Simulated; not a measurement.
# ThTeO: band edges against volume, part 2 of 3

Aim: follow the gap, extrema and masses of ThTeO with volume.

DFT PBEsol, scalar-relativistic, plane waves, PAW.

So far, gap on the ground-state mesh (eV): step 2 (run at the given cell) 0.125; step 3 (curvature at the band edges) 0.125.

### 4. Another volume, V/V0 1.05

Only what the input leaves free is relaxed, among it some of the cell's degrees of freedom.

The next volume of the series.

The cell differs from the one that the last finished run ended in (a 4.128 → 4.196 Å, b 4.128 → 4.196 Å, c 7.558 → 7.682 Å).

Contents of input.yaml:

```yaml
crystal:
  lattice:
    - [4.1956841609, 0.0, 0.0]
    - [0.0, 4.1956841609, 0.0]
    - [0.0, 0.0, 7.6819236648]
  atoms:
    - { symbol: Th, position: [0.5, 0.0, 0.1674513224] }
    - { symbol: Th, position: [0.0, 0.5, 0.8325486776] }
    - { symbol: Te, position: [0.5, 0.0, 0.6349312963] }
    - { symbol: Te, position: [0.0, 0.5, 0.3650687037] }
    - { symbol: O, position: [0.0, 0.0, 0.0] }
    - { symbol: O, position: [0.5, 0.5, 0.0] }
kpoints:
  mp_grid: { grid: [10, 10, 6] }
hamiltonian:
  xc: pbesol
scf:
  occupations: { method: gaussian, width: 0.02 }
output:
  forces: true
  stress: true
  eigenvalues: true
relax:
  adjacent_minimum: "off"
  f_tol: 0.001
  max_steps: 60
  cell: { stress_tol: 0.02, fix: [volume] }
```

Run with:

```
dft run input.yaml --threads 4 --pin off --max-ram 9216MiB --backend cpu --events-out ev --progress --plain --runs-dir out
```

Numbers of over 12 decimals in the logs are rounded to 6 here.

The log of the run:

```text
[...]
Crystal: 6 atoms, lattice volume = 135.231 Å³
Basis set: ecut = 420 eV, 2613 PW (Γ), exchange–correlation on 60×60×108 points (8 copies of the dense FFT grid, shifted against one another)
Bands: 41, of which v1, the nominal top of the filled ones, is band 34 counted from 1 (33 counted from 0)
Symmetry: 16 space group operations
[...]
k-points: 84 of 600
[...]
cell:  # Å, volume = 135.2308 Å³
    - [4.052870, 0, 0]
    - [0, 4.052870, 0]
    - [0, 0, 8.232849]
  atoms:
    - { symbol: Th, position: [0.5, 0, 0.156929] }
    - { symbol: Th, position: [0, 0.5, 0.843071] }
    - { symbol: Te, position: [0.5, 0, 0.652041] }
    - { symbol: Te, position: [0, 0.5, 0.347959] }
    - { symbol: O, position: [0, 0, -1.5054592674710903e-19] }
    - { symbol: O, position: [0.5, 0.5, -1.5054592674711153e-19] }
[key lines of the parts left out:]
SCF converged after 5 iterations
Free energy (F): -41047.777523 eV
Fermi energy:    12.861368 eV
P = ⅓ Tr σ = -1.7940 GPa (-17.940 kbar)
```

It took 1.8 min on 4 threads of Arm Neoverse V2, shared host; peak memory 0.75 GiB.

Relaxation path:

```
step  energy less that of the first step (eV)  largest force component (eV/Å)  pressure (GPa)  volume (Å³)
   1                                   0.0000                          0.4095           -7.17       135.23
   2                                  -0.0268                          0.6073           -4.49       135.23
   3                                  -0.0006                          0.6492           -1.92       135.23
   4                                  -0.0706                          0.0364           -3.77       135.23
   5                                  -0.0768                          0.0766           -3.14       135.23
   6                                  -0.0794                          0.0256           -2.45       135.23
   7                                  -0.0794                          0.0015           -2.46       135.23
   8                                  -0.0794                          0.0000           -2.46       135.23
  9*                                  -0.0871                          0.0015           -2.38       135.23
  10                                  -0.0882                          0.0062           -1.78       135.23
  11                                  -0.0882                          0.0024           -1.84       135.23
  12                                  -0.0882                          0.0000           -1.84       135.23
 13*                                  -0.0884                          0.0002           -1.84       135.23
  14                                  -0.0885                          0.0000           -1.79       135.23
 15*                                  -0.0884                          0.0000           -1.79       135.23
```

Relaxation steps marked * repeat the geometry before them on a plane-wave basis chosen anew for their cell, so energy and pressure can jump there. Relaxation step 3 was tried and not accepted.

Forces are held to the 16 operations that the run works with; a distortion that breaks them can't arise in this run.

```
conventional cell, symmetrised  before  after  change
                         a (Å)   4.196  4.053  -3.4 %
                         b (Å)   4.196  4.053  -3.4 %
                         c (Å)   7.682  8.233  +7.2 %
              volume (Å³/atom)   22.54  22.54  -0.0 %
```

The atoms that moved most (Å, as changes of fractional coordinates times the final cell):

```
atom     dx     dy      dz  length
 Te4  0.000  0.000  -0.141   0.141
 Te3  0.000  0.000   0.141   0.141
 Th1  0.000  0.000  -0.087   0.087
 Th2  0.000  0.000   0.087   0.087
```

Final coordinates:

```xyz
6
Lattice="4.0529 0.0000 0.0000 0.0000 4.0529 0.0000 0.0000 0.0000 8.2328" Properties=species:S:1:pos:R:3 pbc="T T T"
Th    2.0264    0.0000    1.2920
Th    0.0000    2.0264    6.9409
Te    2.0264    0.0000    5.3682
Te    0.0000    2.0264    2.8647
O     0.0000    0.0000    0.0000
O     2.0264    2.0264    0.0000
```

The relaxation ends with a largest force component of 3.5e-5 eV/Å.

### 5. Bands over the whole zone, occupations Gaussian, smearing width 0.01 eV

A mesh of 10×10×6 points at fixed density shows where the extrema lie and feeds the interpolation.

Contents of input.yaml:

```yaml
crystal:
  lattice:
    - [4.0528702771, 0.0, 0.0]
    - [0.0, 4.0528702771, 0.0]
    - [0.0, 0.0, 8.2328491408]
  atoms:
    - { symbol: Th, position: [0.5, 0.0, 0.1569285447] }
    - { symbol: Th, position: [0.0, 0.5, 0.8430714553] }
    - { symbol: Te, position: [0.5, 0.0, 0.6520413187] }
    - { symbol: Te, position: [0.0, 0.5, 0.3479586813] }
    - { symbol: O, position: [0.0, 0.0, 0.0] }
    - { symbol: O, position: [0.5, 0.5, 0.0] }
kpoints:
  mp_grid: { grid: [10, 10, 6] }
  band_path:
    path:
      - [[0.0, 0.0, 0.0], [0.0, 0.5, 0.0], [0.5, 0.5, 0.0], [0.0, 0.0, 0.0], [0.0, 0.0, 0.5], [0.0, 0.5, 0.5], [0.5, 0.5, 0.5], [0.0, 0.0, 0.5]]
      - [[0.0, 0.5, 0.0], [0.0, 0.5, 0.5]]
      - [[0.5, 0.5, 0.0], [0.5, 0.5, 0.5]]
    npoints: 8
hamiltonian:
  xc: pbesol
scf:
  occupations: { method: gaussian, width: 0.01 }
  n_extra_bands: 12
output:
  eigenvalues: true
  boltztrap: { nscf_kmesh: [10, 10, 6] }
checkpoint:
  read: start.run
  write: ck
  compress: false
  write_wavefunctions: false
  write_every: 100000
```

The log of the run:

```text
[...]
Crystal: 6 atoms, lattice volume = 135.231 Å³
Basis set: ecut = 420 eV, 2651 PW (Γ)
Bands: 46, of which v1, the nominal top of the filled ones, is band 34 counted from 1 (33 counted from 0)
Symmetry: 16 space group operations
[...]
k-points: 84 of 600
[...]
SCF iter   2: F=-41047.777530 eV  HF=-41047.777530 eV  |F-HF|=1.03e-9  |Δ(HF+E_count)|=   1.47e-8  Δρ=1.03e-6  dr2=1.13e-9  ethr=1.17e-12  ⟨swp⟩=7.8  Hψ=16318  notcnv=0
SCF 1 converged in 2 iterations: F = -41047.777530 eV  dr2 = 1.13e-9
[...]
SCF converged after 2 iterations
Free energy (F): -41047.777530 eV
[...]
Internal energy: -41047.777530 eV  (E = F + TS)
E sigma→0 (E₀):  -41047.777530 eV
Fermi energy:    12.861128 eV
[...]
--- Band table (eV; the first three rows and the last of 84) ---
  k-point 0: bands = [... 30 lower, 11.3784, 12.5142, 12.6465, 12.6465, 13.0755, 13.8353, 14.0962, 14.4120, ... 8 higher]
  k-point 1: bands = [... 30 lower, 11.4226, 12.2857, 12.5755, 12.5755, 13.1048, 13.8031, 14.1701, 14.4122, ... 8 higher]
  k-point 2: bands = [... 30 lower, 11.5278, 11.7825, 12.4199, 12.4199, 13.1737, 13.7282, 14.3430, 14.4127, ... 8 higher]
  k-point 83: bands = [... 30 lower, 10.4122, 10.4122, 10.9170, 10.9170, 14.5260, 14.5260, 14.7939, 14.7939, ... 8 higher]
```

The job ended after 11 s (4 threads; peak memory 0.72 GiB; 45 s of CPU time).

The electronic bands at the labelled points (eV, zero at the Fermi level of the run; v1 is the highest filled band, c1 the lowest empty one):

```
    point     v4     v3     v2     v1    c1    c2    c3    c4
        Γ  -1.48  -0.35  -0.21  -0.21  0.21  0.97  1.24  1.55
  halfway  -1.96  -1.61  -0.74  -0.71  0.97  1.63  1.77  1.81
        X  -1.46  -1.46  -1.45  -1.45  1.22  1.22  2.08  2.08
  halfway  -2.05  -2.05  -1.52  -1.52  1.46  1.46  1.80  1.80
        M  -2.44  -2.44  -2.17  -2.17  1.54  1.54  1.83  1.83
  halfway  -2.18  -1.74  -1.65  -1.23  1.53  1.57  1.65  1.93
        Γ  -1.48  -0.35  -0.21  -0.21  0.21  0.97  1.24  1.55
  halfway  -1.39  -0.81  -0.36  -0.36  0.28  0.91  1.39  1.55
        Z  -1.27  -1.27  -0.53  -0.53  0.35  0.82  1.55  1.59
  halfway  -1.32  -1.32  -1.03  -0.52  1.25  1.37  1.71  1.89
        R  -1.42  -1.42  -1.24  -1.24  1.46  1.46  1.83  1.83
  halfway  -2.20  -2.20  -1.74  -1.74  1.68  1.68  1.81  1.81
        A  -2.45  -2.45  -1.94  -1.94  1.67  1.67  1.93  1.93
  halfway  -2.63  -1.65  -1.32  -0.98  1.55  1.62  1.80  1.91
        Z  -1.27  -1.27  -0.53  -0.53  0.35  0.82  1.55  1.59
jump to X  -1.46  -1.46  -1.45  -1.45  1.22  1.22  2.08  2.08
  halfway  -1.43  -1.43  -1.34  -1.34  1.32  1.32  1.95  1.95
        R  -1.42  -1.42  -1.24  -1.24  1.46  1.46  1.83  1.83
jump to M  -2.44  -2.44  -2.17  -2.17  1.54  1.54  1.83  1.83
  halfway  -2.44  -2.44  -2.05  -2.05  1.60  1.60  1.89  1.89
        A  -2.45  -2.45  -1.94  -1.94  1.67  1.67  1.93  1.93
```

The path shows a direct gap of 0.43 eV (valence top at Γ, conduction bottom at Γ).

### 6. Effective masses, V/V0 1.05

input.yaml, the sections that differ from step 5:

```yaml
kpoints:
  mp_grid: { grid: [10, 10, 6] }
output:
  eigenvalues: true
  eigenstates:
    kpoints:
      - [0.0, 0.0, 0.0]
      - [0.005160275, 0.0, 0.0]
      - [0.0, 0.005160275, 0.0]
      - [0.0, 0.0, 0.010482389]
      - [0.003648865, 0.003648865, 0.0]
      - [0.003648865, -0.003648865, 0.0]
      - [0.003648865, 0.0, 0.007412168]
      - [0.003648865, 0.0, -0.007412168]
      [... 98 more points cut here ...]
# crystal, hamiltonian, scf, checkpoint: as in step 5
```

The log of the run:

```text
[...]
Crystal: 6 atoms, lattice volume = 135.231 Å³
Basis set: ecut = 420 eV, 2651 PW (Γ)
Bands: 46, of which v1, the nominal top of the filled ones, is band 34 counted from 1 (33 counted from 0)
Symmetry: 16 space group operations
[...]
k-points: 84 of 600
[...]
--- Band table (eV; the first three rows and the last of 84) ---
  k-point 0: bands = [... 30 lower, 11.3784, 12.5142, 12.6465, 12.6465, 13.0755, 13.8353, 14.0962, 14.4120, ... 8 higher]
  k-point 1: bands = [... 30 lower, 11.4226, 12.2857, 12.5755, 12.5755, 13.1048, 13.8031, 14.1701, 14.4122, ... 8 higher]
  k-point 2: bands = [... 30 lower, 11.5278, 11.7825, 12.4199, 12.4199, 13.1737, 13.7282, 14.3430, 14.4127, ... 8 higher]
  k-point 83: bands = [... 30 lower, 10.4122, 10.4122, 10.9170, 10.9170, 14.5260, 14.5260, 14.7939, 14.7939, ... 8 higher]
[key lines of the parts left out:]
SCF converged after 2 iterations
Free energy (F): -41047.777530 eV
Fermi energy:    12.861128 eV
```

Elapsed: 10 s, on 4 threads; peak memory 0.71 GiB.

At V/V0 = 1.05 the gap is 0.43 eV, from Γ to Γ, against 0.13 eV (Γ to Γ) at 1.

### 7. Another volume, V/V0 1.025

The next volume of the series.

The cell differs from the one that the last finished run ended in (a 4.053 → 4.162 Å, b 4.053 → 4.162 Å, c 8.233 → 7.620 Å).

Contents of input.yaml:

```yaml
crystal:
  lattice:
    - [4.1621172497, 0.0, 0.0]
    - [0.0, 4.1621172497, 0.0]
    - [0.0, 0.0, 7.6204656426]
  atoms:
    - { symbol: Th, position: [0.5, 0.0, 0.1674513224] }
    - { symbol: Th, position: [0.0, 0.5, 0.8325486776] }
    - { symbol: Te, position: [0.5, 0.0, 0.6349312963] }
    - { symbol: Te, position: [0.0, 0.5, 0.3650687037] }
    - { symbol: O, position: [0.0, 0.0, 0.0] }
    - { symbol: O, position: [0.5, 0.5, 0.0] }
kpoints:
  mp_grid: { grid: [10, 10, 6] }
hamiltonian:
  xc: pbesol
scf:
  occupations: { method: gaussian, width: 0.02 }
output:
  forces: true
  stress: true
  eigenvalues: true
relax:
  adjacent_minimum: "off"
  f_tol: 0.001
  max_steps: 60
  cell: { stress_tol: 0.02, fix: [volume] }
```

The log of the run:

```text
[...]
Crystal: 6 atoms, lattice volume = 132.011 Å³
Basis set: ecut = 420 eV, 2561 PW (Γ), exchange–correlation on 60×60×108 points (8 copies of the dense FFT grid, shifted against one another)
Bands: 41, of which v1, the nominal top of the filled ones, is band 34 counted from 1 (33 counted from 0)
Symmetry: 16 space group operations
[...]
k-points: 84 of 600
[...]
cell:  # Å, volume = 132.0110 Å³
    - [4.113532, 0, 0.0]
    - [0, 4.113532, 0.0]
    - [0.0, 0.0, 7.801540]
  atoms:
    - { symbol: Th, position: [0.5, 0, 0.163657] }
    - { symbol: Th, position: [0, 0.5, 0.836343] }
    - { symbol: Te, position: [0.5, 0, 0.640382] }
    - { symbol: Te, position: [0, 0.5, 0.359618] }
    - { symbol: O, position: [0, 0, -1.8970007404352241e-19] }
    - { symbol: O, position: [0.5, 0.5, -1.897000740435225e-19] }
[key lines of the parts left out:]
SCF converged after 6 iterations
Free energy (F): -41047.828869 eV
Fermi energy:    13.398552 eV
P = ⅓ Tr σ = -3.1019 GPa (-31.019 kbar)
```

Wall time 64 s (4 threads); peak memory 0.74 GiB.

Relaxation path:

```
step  energy less that of the first step (eV)  largest force component (eV/Å)  pressure (GPa)  volume (Å³)
   1                                   0.0000                          0.2146           -4.79       132.01
   2                                  -0.0102                          0.3014           -3.37       132.01
   3                                  -0.0037                          0.2928           -2.61       132.01
   4                                  -0.0179                          0.0139           -3.27       132.01
   5                                  -0.0181                          0.0062           -3.24       132.01
   6                                  -0.0181                          0.0005           -3.21       132.01
  7*                                  -0.0190                          0.0009           -3.20       132.01
   8                                  -0.0191                          0.0008           -3.10       132.01
  9*                                  -0.0191                          0.0009           -3.10       132.01
```

Relaxation steps marked * repeat the geometry before them on a plane-wave basis chosen anew for their cell, so energy and pressure can jump there. Relaxation step 3 was tried and not accepted.

The run keeps the 16 symmetry operations that it works with, so distortions that break them were not tested.

```
conventional cell, symmetrised  before  after  change
                         a (Å)   4.162  4.114  -1.2 %
                         b (Å)   4.162  4.114  -1.2 %
                         c (Å)   7.620  7.802  +2.4 %
              volume (Å³/atom)   22.00  22.00  +0.0 %
```

The atoms that moved most (Å, as changes of fractional coordinates times the final cell):

```
atom     dx     dy      dz  length
 Te4  0.000  0.000  -0.043   0.043
 Te3  0.000  0.000   0.043   0.043
 Th1  0.000  0.000  -0.030   0.030
 Th2  0.000  0.000   0.030   0.030
```

Final coordinates:

```xyz
6
Lattice="4.1135 0.0000 0.0000 0.0000 4.1135 0.0000 0.0000 0.0000 7.8015" Properties=species:S:1:pos:R:3 pbc="T T T"
Th    2.0568    0.0000    1.2768
Th    0.0000    2.0568    6.5248
Te    2.0568    0.0000    4.9960
Te    0.0000    2.0568    2.8056
O     0.0000    0.0000    0.0000
O     2.0568    2.0568    0.0000
```

The relaxation ends with a largest force component of 8.6e-4 eV/Å.

### 8. Bands over the whole zone, occupations Gaussian, smearing width 0.01 eV (run 2)

Contents of input.yaml:

```yaml
crystal:
  lattice:
    - [4.1135322389, 0.0, 0.0]
    - [0.0, 4.1135322389, 0.0]
    - [0.0, 0.0, 7.8015396403]
  atoms:
    - { symbol: Th, position: [0.5, 0.0, 0.1636574411] }
    - { symbol: Th, position: [0.0, 0.5, 0.8363425589] }
    - { symbol: Te, position: [0.5, 0.0, 0.6403823325] }
    - { symbol: Te, position: [0.0, 0.5, 0.3596176675] }
    - { symbol: O, position: [0.0, 0.0, 0.0] }
    - { symbol: O, position: [0.5, 0.5, 0.0] }
kpoints:
  mp_grid: { grid: [10, 10, 6] }
  band_path:
    path:
      - [[0.0, 0.0, 0.0], [0.0, 0.5, 0.0], [0.5, 0.5, 0.0], [0.0, 0.0, 0.0], [0.0, 0.0, 0.5], [0.0, 0.5, 0.5], [0.5, 0.5, 0.5], [0.0, 0.0, 0.5]]
      - [[0.0, 0.5, 0.0], [0.0, 0.5, 0.5]]
      - [[0.5, 0.5, 0.0], [0.5, 0.5, 0.5]]
    npoints: 8
hamiltonian:
  xc: pbesol
scf:
  occupations: { method: gaussian, width: 0.01 }
  n_extra_bands: 12
output:
  eigenvalues: true
  boltztrap: { nscf_kmesh: [10, 10, 6] }
checkpoint:
  read: start.run
  write: ck
  compress: false
  write_wavefunctions: false
  write_every: 100000
```

The log of the run:

```text
[...]
Crystal: 6 atoms, lattice volume = 132.011 Å³
Basis set: ecut = 420 eV, 2563 PW (Γ)
Bands: 46, of which v1, the nominal top of the filled ones, is band 34 counted from 1 (33 counted from 0)
Symmetry: 16 space group operations
[...]
k-points: 84 of 600
[...]
--- Band table (eV; the first three rows and the last of 84) ---
  k-point 0: bands = [... 30 lower, 11.4250, 12.9031, 13.2620, 13.2620, 13.5341, 14.4107, 14.5181, 14.7947, ... 8 higher]
  k-point 1: bands = [... 30 lower, 11.4766, 12.6732, 13.1717, 13.1717, 13.5818, 14.3607, 14.6035, 14.7950, ... 8 higher]
  k-point 2: bands = [... 30 lower, 11.5935, 12.1661, 12.9848, 12.9848, 13.7039, 14.2334, 14.7956, 14.8299, ... 8 higher]
  k-point 83: bands = [... 30 lower, 11.1819, 11.1819, 11.2347, 11.2347, 15.0202, 15.0202, 15.2392, 15.2392, ... 8 higher]
[key lines of the parts left out:]
SCF converged after 2 iterations
Free energy (F): -41047.828869 eV
Fermi energy:    13.398175 eV
```

Elapsed: 11 s, on 4 threads; peak memory 0.7 GiB; 44 s of CPU time.

### 9. Effective masses, V/V0 1.025

input.yaml, the sections that differ from step 8:

```yaml
kpoints:
  mp_grid: { grid: [10, 10, 6] }
output:
  eigenvalues: true
  eigenstates:
    kpoints:
      - [0.0, 0.0, 0.0]
      - [0.005237512, 0.0, 0.0]
      - [0.0, 0.005237512, 0.0]
      - [0.0, 0.0, 0.009933229]
      - [0.00370348, 0.00370348, 0.0]
      - [0.00370348, -0.00370348, 0.0]
      - [0.00370348, 0.0, 0.007023853]
      - [0.00370348, 0.0, -0.007023853]
      [... 98 more points cut here ...]
# crystal, hamiltonian, scf, checkpoint: as in step 8
```

The log of the run:

```text
[...]
Crystal: 6 atoms, lattice volume = 132.011 Å³
Basis set: ecut = 420 eV, 2563 PW (Γ)
Bands: 46, of which v1, the nominal top of the filled ones, is band 34 counted from 1 (33 counted from 0)
Symmetry: 16 space group operations
[...]
k-points: 84 of 600
[...]
--- Band table (eV; the first three rows and the last of 84) ---
  k-point 0: bands = [... 30 lower, 11.4250, 12.9031, 13.2620, 13.2620, 13.5341, 14.4107, 14.5181, 14.7947, ... 8 higher]
  k-point 1: bands = [... 30 lower, 11.4766, 12.6732, 13.1717, 13.1717, 13.5818, 14.3607, 14.6035, 14.7950, ... 8 higher]
  k-point 2: bands = [... 30 lower, 11.5935, 12.1661, 12.9848, 12.9848, 13.7039, 14.2334, 14.7956, 14.8299, ... 8 higher]
  k-point 83: bands = [... 30 lower, 11.1819, 11.1819, 11.2347, 11.2347, 15.0202, 15.0202, 15.2392, 15.2392, ... 8 higher]
[key lines of the parts left out:]
SCF converged after 2 iterations
Free energy (F): -41047.828869 eV
Fermi energy:    13.398175 eV
```

It took 10 s on 4 threads; peak memory 0.7 GiB.

At V/V0 = 1.025 the gap is 0.27 eV, from Γ to Γ, against 0.43 eV (Γ to Γ) at 1.05.

(Part 2 of 3 ends here.)

[Launcher and loader lines and one remark on files are left out of these logs.]

[Logs are printed without paths, hosts, clocks, repeated set-up lines and the standing remarks that a program may print on its own settings, such as how far it seeks lower states.]

[Hosts, paths, dates, database ids (printed as entryN), source tags and the programs' standing remarks are cut or masked in the printed files.]
